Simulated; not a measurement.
# Moving the knobs of a GW run on BiOBr (P4/nmm)

Aim: change settings of a G0W0 run on BiOBr (P4/nmm) and see what moves.

Calculated with an electronic-structure code; G0W0 on LDA, plane waves, PAW.

The database entry behind the starting cell differs from later determinations by our own check (0.1 to 0.3 % short, probably kX units), so it need not match the best structure at ambient conditions.

## Step 1: The starting structure

The structure is tetragonal, space group P4/nmm (No. 129). The conventional cell has a = 3.916 Å, b = 3.916 Å, c = 8.077 Å, α = 90.00°, β = 90.00°, γ = 90.00°. Nearest to Bi lie 4 O at 2.32 Å and 4 Br at 3.18 Å. Br has 4 Bi at 3.18 Å nearest. O has 4 Bi at 2.32 Å nearest. Farther neighbours and most contacts between anions are not listed.

The cell and positions come from the Crystallography Open Database and are kept as given unless a step says otherwise. Spin-orbit coupling is left out unless a step names it. The default PAW set here is soft_2. Its files were made with PBE.

## Step 2: The base run: 4×4×2 mesh, 182 empty bands, screening to 75 eV

G0W0 replaces the xc potential by the self-energy, built once from these orbitals. Only a window of levels is corrected, while the sums run over the empty bands that the input names.

Input file input.yaml:

```yaml
crystal:
  lattice:
    - [3.916, 0.0, 0.0]
    - [0.0, 3.916, 0.0]
    - [0.0, 0.0, 8.077]
  atoms:
    - { symbol: Bi, position: [0.0, 0.5, 0.154] }
    - { symbol: Bi, position: [0.5, 0.0, 0.846] }
    - { symbol: Br, position: [0.0, 0.5, 0.653] }
    - { symbol: Br, position: [0.5, 0.0, 0.347] }
    - { symbol: O, position: [0.0, 0.0, 0.0] }
    - { symbol: O, position: [0.5, 0.5, 0.0] }
kpoints:
  mp_grid: { grid: [4, 4, 2] }
hamiltonian:
  xc: lda
scf:
  occupations: { method: fixed }
gw:
  n_empty_bands: 182
  ecut_chi: 75
  qp_bands: [v2, c2]
  qp_kpoints: band_edges
  screening: { model: contour_deformation }
```

On the command line:

```bash
> dft run input.yaml --threads 3 --pin off --max-ram 64512MiB --backend cuda --events-out ev --progress --plain --runs-dir out --devices 1 --max-vram 24GiB  # rebuilt from the run's record
```

Numbers of over 12 decimals in the logs are rounded to 6 here.

Log:

```text
GPUs: using 1 of 1 available (devices: 1).
Engine: dft, x86_64-unknown-linux-gnu
Pseudopotentials: kind: paw
Pseudopotential: Bi, paw, valence charge 15, recommended cutoff 420 eV (normal), Bi.paw
Pseudopotential: Br, paw, valence charge 7, recommended cutoff 420 eV (normal), Br.paw
Pseudopotential: O, paw, valence charge 6, recommended cutoff 420 eV (normal), O.paw
Functional definition: SPW92
  exchange = slater_x
  correlation = pw_c
device memory: the entry about to start is reckoned to put 1.5 GiB on a device that reports 64.3 GiB free (of which the cap on the GPU budget leaves the run 24.0 GiB)
GPU FFT provider: cuFFT
GPU libraries: cuBLAS 13.8.2, cuFFT 12.4.0, cuSOLVER 12.3.4
Crystal: 6 atoms, lattice volume = 123.861 Å³
Basis set: ecut = 420 eV, 2419 PW (Γ)
Bands: 34, of which v1, the nominal top of the filled ones, is band 28 counted from 1 (27 counted from 0)
Symmetry: 16 space group operations
Space group: P4/nmm (ITA 129), of the structure as read, at distance tolerance 5.0e-5 Å
k-points: 12 of 32
Non-local potential: Bi, projectors of the file, l = 0: 2, l = 1: 2, l = 2: 2, l = 3: 2
Non-local potential: Br, projectors of the file, l = 0: 2, l = 1: 2, l = 2: 2
Non-local potential: O, projectors of the file, l = 0: 2, l = 1: 2, l = 2: 1
PAW form: soft (Blöchl's): semilocal exchange-correlation on the pseudo side does not see the compensation charge
PAW frozen core: Bi, regenerated for the run's functional, and the local potential with it (the file was generated under x = pbe(κ = 0.804, μ = 0.219515), c = pbe(β = 0.066725))
PAW frozen core: Br, regenerated for the run's functional, and the local potential with it (the file was generated under x = pbe(κ = 0.804, μ = 0.219515), c = pbe(β = 0.066725))
PAW frozen core: O, regenerated for the run's functional, and the local potential with it (the file was generated under x = pbe(κ = 0.804, μ = 0.219515), c = pbe(β = 0.066725))
PAW one-centre angular grid: Bi, 590 points (default); XC on 64 Gauss nodes
PAW one-centre angular grid: Br, 110 points (default); XC on 64 Gauss nodes
PAW one-centre angular grid: O, 110 points (default); XC on 64 Gauss nodes
Initial density: superposition of atomic densities (neutral atoms: chi_scale 0, normalization atom), corrected by the library's trained network
Initial wavefunctions: pseudopotential atomic-orbital guess
GPU buffer pool allocated for 39366 grid points (all kernels)
GPU transforms: local potential and band sums: pruned to the plane-wave sphere, on 27×27×54
Functional: x = slater, c = lda
SCF iter   1: F=—  HF=-30671.921999 eV  |F-HF|=—  |Δ(HF+E_count)|=         —  Δρ=1.12e-2  dr2=1.43e-1  ethr=1.77e-3  ⟨swp⟩=5.1  Hψ=1557  notcnv=0  defer=45
[...]
E_vxc        = -688.185468  (∫ρ·V_xc dr)
  E_paw        = -25321.059286  (= ΣΔE_a)
  E_vpaw       = -677.018285  (= ΣTr[D̂ρ^β])
  E_aug_tail   = 0.003956  (compensation charges beyond the density's cutoff)
  E_ewald      = -3516.430001
  E_core_change = 0.597096  (= ΣΔE_core)
  E_smearing   = -0.000000  (= −TS)
  E_closure    = -0.000000  (closes the sum)
  Σ components = -30671.888215   (vs F -30671.888215, Δ=0.00e0)
--- Band table (eV; the first three rows and the last of 12) ---
  k-point 0: bands = [... 24 lower, 6.2362, 6.5048, 6.5048, 6.5707, 9.5218, 10.4335, 12.1099, 12.1099, ... 2 higher]
  k-point 1: bands = [... 24 lower, 6.2999, 6.8204, 6.8204, 7.1240, 9.3333, 9.6153, 11.9342, 11.9342, ... 2 higher]
  k-point 2: bands = [... 24 lower, 6.6604, 6.7123, 6.9511, 7.1346, 11.0739, 11.3341, 11.3982, 11.8780, ... 2 higher]
  k-point 11: bands = [... 24 lower, 6.1493, 6.1493, 6.2252, 6.2252, 11.2205, 11.2205, 12.4909, 12.4909, ... 2 higher]
--- G₀W₀: contour deformation, 6 samples at zero and on the imaginary axis and 1 off it, 32 q-points, 182 empty bands' worth ---
  eigenvalues of the whole cell's RPA ε∞ on this k-mesh (on a slab, of 1 + 4πα/V) = 5.6112, 7.6325, 7.6325; static W/v taken at q = 0 is 0.143498
  bands read: the sum over 210 bands ends inside a degenerate multiplet in 1 slot, whose members it reads at an even weight; the widest, k=1: bands 210 to 211 (counted from 1) at 1/2 each
  gw.qp_kpoints: band_edges: 10 of 12 stored k-points solved, in 1 pass; an edge of the gap read off the rows below is read off those points alone
    valence top: of the k-points left out ik 8 came nearest to being solved in a further pass, in band 28 (counted from 1, as in the quasiparticle table): it holds the edge there only if its correction is more favourable than any solved in that band by at least 0.782 eV; those differ by 0.339 eV
    conduction bottom: of the k-points left out ik 8 came nearest to being solved in a further pass, in band 29 (counted from 1, as in the quasiparticle table): it holds the edge there only if its correction is more favourable than any solved in that band by at least 1.867 eV; those differ by 0.293 eV
    ik  band        ε_KS         Σx   Σc(E_QP)       V_xc       Z   E_QP_lin       E_QP  E_QP is
     0    27      6.5048   -19.6303     2.9038   -16.3601  0.7503     6.1358     6.1384  root
     0    28      6.5707   -18.6337     2.3665   -15.9482  0.7595     6.2498     6.2517  root
     0    29      9.5218   -10.5123    -3.5375   -14.8926  0.8062    10.3729    10.3646  root
     0    30     10.4335   -10.8693    -3.4040   -15.1485  0.7965    11.3188    11.3087  root
     1    27      6.8204   -19.9977     2.8831   -16.7301  0.7531     6.4332     6.4359  root
     1    28      7.1240   -19.7846     2.4967   -16.9514  0.7615     6.7856     6.7875  root
     1    29      9.3333    -9.7949    -3.3992   -13.9245  0.8078    10.0695    10.0637  root
     1    30      9.6153    -9.4705    -3.6169   -13.9999  0.8104    10.5374    10.5279  root
[...]
10    27      6.4978   -19.8763     3.0522   -16.4133  0.7471     6.0836     6.0870  root
    10    28      6.4978   -19.8763     3.0522   -16.4133  0.7471     6.0836     6.0870  root
    10    29     10.5245   -10.4290    -3.4930   -14.7464  0.8025    11.3567    11.3489  root
    10    30     10.5245   -10.4290    -3.4930   -14.7464  0.8025    11.3567    11.3489  root
[key lines of the parts left out:]
SCF converged after 7 iterations
Free energy (F): -30671.888215 eV
Fermi energy:    7.174507 eV
```

Elapsed: 7.2 s, on 1 × NVIDIA H100 80GB HBM3 (shared by 3 runs) with 3 threads of AMD EPYC 7R13 (Zen 3), shared host; peak memory 1.2 GiB; 11 s of CPU time.

Numbers from this step:

* bands summed: 210
* RPA ε∞ on this mesh (eigenvalues): 5.611, 7.633, 7.633
* plane waves in the screening matrix: 175
* q-points in the mesh: 32
* G0W0 gap on the mesh: 3.028 eV
* k of the valence top: 0, -0.5, 0
* k of the conduction bottom: 0, 0, -0.5
* starting gap on the mesh: 2.159 eV
* Z at the valence top: 0.7596
* Z at the conduction bottom: 0.8078
* least direct G0W0 gap on the computed points: 3.276 eV

The gap on the mesh goes from 2.16 eV to 3.03 eV, a correction of +0.87 eV, though a band edge has moved to another state.

## Step 3: Variant: fewer bands

Changes to input.yaml since step 2:

```diff
@@ -19,4 +19,4 @@
 gw:
-  n_empty_bands: 182
-  ecut_chi: 75
+  n_empty_bands: 93
+  ecut_chi: 140
   qp_bands: [v2, c2]
```

Log:

```text
GPUs: using 1 of 1 available (devices: 1).
[...]
GPU FFT provider: cuFFT
GPU libraries: cuBLAS 13.8.2, cuFFT 12.4.0, cuSOLVER 12.3.4
Crystal: 6 atoms, lattice volume = 123.861 Å³
Basis set: ecut = 420 eV, 2419 PW (Γ)
Bands: 34, of which v1, the nominal top of the filled ones, is band 28 counted from 1 (27 counted from 0)
[... 1 set-up line as in the run before ...]
[...]
k-points: 12 of 32
[...]
GPU buffer pool allocated for 39366 grid points (all kernels)
[...]
SCF iter   1: F=—  HF=-30671.921999 eV  |F-HF|=—  |Δ(HF+E_count)|=         —  Δρ=1.12e-2  dr2=1.43e-1  ethr=1.77e-3  ⟨swp⟩=5.1  Hψ=1557  notcnv=0  defer=45
[...]
SCF iter   7: F=-30671.888215 eV  HF=-30671.888215 eV  |F-HF|=5.99e-9  |Δ(HF+E_count)|=   1.31e-7  Δρ=3.17e-6  dr2=1.53e-8  ethr=1.79e-10  ⟨swp⟩=10.0  Hψ=1749  notcnv=0
SCF 1 converged in 7 iterations: F = -30671.888215 eV  dr2 = 1.53e-8
[...]
NSCF: frozen V_eff on 12 k-points
[...]
G₀W₀ screening: q 1/12
[... further progress lines ...]
SCF converged after 7 iterations
Free energy (F): -30671.888215 eV
[...]
Internal energy: -30671.888215 eV  (E = F + TS)
E sigma→0 (E₀):  -30671.888215 eV
Fermi energy:    7.174507 eV
[...]
--- Band table (eV; the first three rows and the last of 12) ---
  k-point 0: bands = [... 24 lower, 6.2362, 6.5048, 6.5048, 6.5707, 9.5218, 10.4335, 12.1099, 12.1099, ... 2 higher]
  k-point 1: bands = [... 24 lower, 6.2999, 6.8204, 6.8204, 7.1240, 9.3333, 9.6153, 11.9342, 11.9342, ... 2 higher]
  k-point 2: bands = [... 24 lower, 6.6604, 6.7123, 6.9511, 7.1346, 11.0739, 11.3341, 11.3982, 11.8780, ... 2 higher]
  k-point 11: bands = [... 24 lower, 6.1493, 6.1493, 6.2252, 6.2252, 11.2205, 11.2205, 12.4909, 12.4909, ... 2 higher]
[...]
0    27      6.5048   -19.6303     3.1040   -16.3601  0.7489     6.3381     6.3386  root
     0    28      6.5707   -18.6337     2.5639   -15.9482  0.7588     6.4488     6.4491  root
     0    29      9.5218   -10.5123    -3.2651   -14.8926  0.8055    10.6521    10.6370  root
     0    30     10.4335   -10.8693    -3.1521   -15.1485  0.7971    11.5788    11.5607  root
     1    27      6.8204   -19.9977     3.0841   -16.7301  0.7518     6.6363     6.6369  root
     1    28      7.1240   -19.7846     2.6980   -16.9514  0.7606     6.9886     6.9889  root
     1    29      9.3333    -9.7949    -3.1379   -13.9245  0.8071    10.3360    10.3250  root
     1    30      9.6153    -9.4705    -3.3711   -13.9999  0.8114    10.7896    10.7737  root
[...]
10    27      6.4978   -19.8763     3.2416   -16.4133  0.7457     6.2754     6.2764  root
    10    28      6.4978   -19.8763     3.2416   -16.4133  0.7457     6.2754     6.2764  root
    10    29     10.5245   -10.4290    -3.2208   -14.7464  0.8021    11.6355    11.6210  root
    10    30     10.5245   -10.4290    -3.2208   -14.7464  0.8021    11.6355    11.6210  root
```

It took 8.5 s on 1 × NVIDIA H100 80GB HBM3 (shared by 3 runs) with 3 threads; peak memory 1.5 GiB; 15 s of CPU time.

Against the base:

| setting | base | variant |
| --- | --- | --- |
| empty bands | 182 | 93 |
| screening cutoff (eV) | 75 | 140 |

| quantity | variant | base |
| --- | --- | --- |
| starting gap on the mesh | 2.159 | 2.159 |
| G0W0 gap on the mesh | 3.075 | 3.028 |
| least direct G0W0 gap on the computed points | 3.336 | 3.276 |
| Z at the valence top | 0.757 | 0.760 |
| Z at the conduction bottom | 0.807 | 0.808 |

## Step 4: Variant: norm-conserving files, smooth pair densities

This step: G0W0 on LDA, plane waves, norm-conserving pseudopotentials.

Changes to input.yaml since step 3:

```diff
@@ -16,2 +16,3 @@
   xc: lda
+  pseudopotentials: { kind: nc }
 scf:
@@ -19,4 +20,4 @@
 gw:
-  n_empty_bands: 93
-  ecut_chi: 140
+  n_empty_bands: 201
+  ecut_chi: 80
   qp_bands: [v2, c2]
@@ -24 +25,2 @@
   screening: { model: contour_deformation }
+  pair_densities: pseudo
```

Log:

```text
GPUs: using 1 of 1 available (devices: 1).
[...]
GPU FFT provider: cuFFT
GPU libraries: cuBLAS 13.8.2, cuFFT 12.4.0, cuSOLVER 12.3.4
Crystal: 6 atoms, lattice volume = 123.861 Å³
Basis set: ecut = 1142.878222 eV, 10817 PW (Γ)
Bands: 34, of which v1, the nominal top of the filled ones, is band 28 counted from 1 (27 counted from 0)
[... 1 set-up line as in the run before ...]
[...]
k-points: 12 of 32
[...]
GPU buffer pool allocated for 182250 grid points (all kernels)
[...]
SCF iter   1: F=—  HF=-6205.463669 eV  |F-HF|=—  |Δ(HF+E_count)|=         —  Δρ=3.79e-2  dr2=1.47e0  ethr=3.10e-3  ⟨swp⟩=4.9  Hψ=1435  notcnv=0  defer=44
[...]
SCF iter   9: F=-6204.916701 eV  HF=-6204.916701 eV  |F-HF|=6.04e-9  |Δ(HF+E_count)|=   3.94e-9  Δρ=2.39e-6  dr2=7.90e-9  ethr=1.79e-10  ⟨swp⟩=2.7  Hψ=853  notcnv=0
SCF 1 converged in 9 iterations: F = -6204.916701 eV  dr2 = 7.90e-9
[...]
G₀W₀ screening: q 1/12
[... further progress lines ...]
SCF converged after 9 iterations
Free energy (F): -6204.916701 eV
[...]
Internal energy: -6204.916701 eV  (E = F + TS)
E sigma→0 (E₀):  -6204.916701 eV
Fermi energy:    7.266205 eV
[...]
--- Band table (eV; the first three rows and the last of 12) ---
  k-point 0: bands = [... 24 lower, 6.3306, 6.5988, 6.5988, 6.6640, 9.6156, 10.5197, 12.1972, 12.1972, ... 2 higher]
  k-point 1: bands = [... 24 lower, 6.3949, 6.9143, 6.9143, 7.2161, 9.4297, 9.7022, 12.0222, 12.0222, ... 2 higher]
  k-point 2: bands = [... 24 lower, 6.7544, 6.8044, 7.0462, 7.2258, 11.1569, 11.4185, 11.4938, 11.9643, ... 2 higher]
  k-point 11: bands = [... 24 lower, 6.2454, 6.2454, 6.3212, 6.3212, 11.3181, 11.3181, 12.5611, 12.5611, ... 2 higher]
[...]
0    27      6.5988   -16.9681     2.9592   -13.3745  0.7494     5.9564     5.9645  root
     0    28      6.6640   -15.8897     2.4395   -12.7707  0.7584     5.9753     5.9844  root
     0    29      9.6156    -9.0195    -3.0480   -12.3518  0.8045     9.9008     9.8999  root
     0    30     10.5197    -9.0304    -2.9587   -12.3118  0.7951    10.8435    10.8423  root
     1    27      6.9143   -17.0053     2.9111   -13.4386  0.7522     6.2506     6.2588  root
     1    28      7.2161   -16.6268     2.5439   -13.3480  0.7602     6.4714     6.4812  root
     1    29      9.4297    -8.5516    -2.9585   -11.7666  0.8063     9.6869     9.6862  root
     1    30      9.7022    -7.9485    -3.1683   -11.4756  0.8091    10.0623    10.0610  root
[...]
10    27      6.5940   -17.1870     3.1086   -13.3658  0.7462     5.8704     5.8815  root
    10    28      6.5940   -17.1870     3.1086   -13.3658  0.7462     5.8704     5.8815  root
    10    29     10.6232    -8.8720    -3.0556   -12.2553  0.8010    10.9520    10.9508  root
    10    30     10.6232    -8.8720    -3.0556   -12.2553  0.8010    10.9520    10.9508  root
```

It took 12 s on 1 × NVIDIA H100 80GB HBM3 (shared by 3 runs) with 3 threads; peak memory 1.7 GiB.

The G0W0 gap on the mesh is 2.971 eV.

Against the base:

| setting | base | variant |
| --- | --- | --- |
| files | default PAW | norm-conserving |
| empty bands | 182 | 201 |
| screening cutoff (eV) | 75 | 80 |
| pair densities | - | pseudo |

| quantity | variant | base |
| --- | --- | --- |
| starting gap on the mesh | 2.164 | 2.159 |
| G0W0 gap on the mesh | 2.971 | 3.028 |
| least direct G0W0 gap on the computed points | 3.205 | 3.276 |
| Z at the valence top | 0.758 | 0.760 |
| Z at the conduction bottom | 0.806 | 0.808 |

## Step 5: Outcome

- base: 3.03 eV, 7.2 s
- fewer bands: 3.08 eV, 8.5 s
- norm-conserving files, smooth pair densities: 2.97 eV, 12 s

Fewer bands: the gap moves by +0.05 eV; such settings are too crude to quote. The variant differs from the base in empty bands and screening cutoff together, so the change can't be laid to one of them. Norm-conserving files, smooth pair densities: the gap moves by −0.06 eV (the plane-wave cutoff goes from 420 to 1142.88 eV). The variant differs from the base in files, empty bands, screening cutoff and pair densities together, so the change can't be laid to one of them. All runs here use a coarse mesh and modest cutoffs; they test settings and are not final values. The 4×4×2 mesh is coarse for this cell (its supercell is 16 Å along the shortest edge). The RPA ε∞ on it, from the LDA start, is 5.61 and 7.63; such meshes misread the long-range screening, most where the gap is narrow. Where an edge is built on 6p states of lead, bismuth or thallium, scalar-relativistic gaps usually stand too wide, by a few tenths to over one eV. The many-body steps are scalar-relativistic: spin-orbit coupling is not in them.

[Paths, hosts, dates, memory and timing lines, banners, echoed tables and standing remarks are left out of the program output.]

[Logs are printed without paths, hosts, clocks, repeated set-up lines and the standing remarks that a program may print on its own settings, such as how far it seeks lower states.]

[Runs of the session that timed out or met a known fault of the program may be left out.]

[Cells called generated may have been cut or substituted from an entry of the Crystallography Open Database or the Materials Project.]

[Hosts, paths, dates, database ids (printed as entryN), source tags and the programs' standing remarks are cut or masked in the printed files.]
